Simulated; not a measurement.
# Calculated records

**Phonon-limited resistivity of Ba (Im-3m)**

Symmetry: Im-3m, No. 229, cubic system. Conventional cell: a = 5.013 Å, b = 5.013 Å, c = 5.013 Å, α = 90.00°, β = 90.00°, γ = 90.00°. Nearest to Ba lie 8 Ba at 4.34 Å.

```
method                                          : DFT PBE, scalar-relativistic, plane waves, PAW; PAW set soft_1
program                                         : unnamed code
settings of one run                             : cutoff 420 eV, 16×16×16 k-mesh, Methfessel-Paxton occupations, smearing width 0.2 eV, 28×28×28 scattering mesh, 4×4×4 q-mesh, PAW set soft 1
cost                                            : 7 runs, 2.7 min in all on 1 × NVIDIA GB200 with 16 threads of Arm Neoverse V2, shared host (the runs of this entry)
notes                                           : In the run quoted no mode is imaginary at the wavevectors of the 4×4×4 mesh; wavevectors off that mesh are interpolated. Only scattering by harmonic phonons counts; impurities, grain boundaries and thermal expansion are left out.
run                                             : PBE, q 4×4×4, k 16×16×16, scattering 28×28×28
coupling constant λ                             : 0.230
log mean phonon energy ħω_log                   : 4.88 meV
states at the Fermi level                       : 0.592 states/eV/spin/cell
resistivity at 300 K                            : 29.4 μΩ cm
Drude plasma energy                             : 2.79 eV
resistivity times mean free path                : 25.5 × 10⁻¹⁶ Ω m²
Hall coefficient at 300 K                       : 137 × 10⁻¹¹ m³/C
change between its two finest scattering meshes : λ 0 %
time of that run                                : 66 s
```

On the last rung that gave a resistivity at the base settings (q 4×4×4, k 16×16×16, scattering 28×28×28), Ba (Im-3m) has λ = 0.23 and a phonon-limited resistivity of 29.4 μΩ cm at 300 K. The Sommerfeld coefficient follows from γ = (π²/3) k_B² N(E_F)(1 + λ) with both spins counted, 3.43 with the factor and 2.79 without (mJ/(mol K²), run with q 4×4×4, k 16×16×16, scattering 28×28×28).

[Logs are printed without paths, hosts, clocks, repeated set-up lines and the standing remarks that a program may print on its own settings, such as how far it seeks lower states.]

[Hosts, paths, dates, database ids (printed as entryN), source tags and the programs' standing remarks are cut or masked in the printed files.]
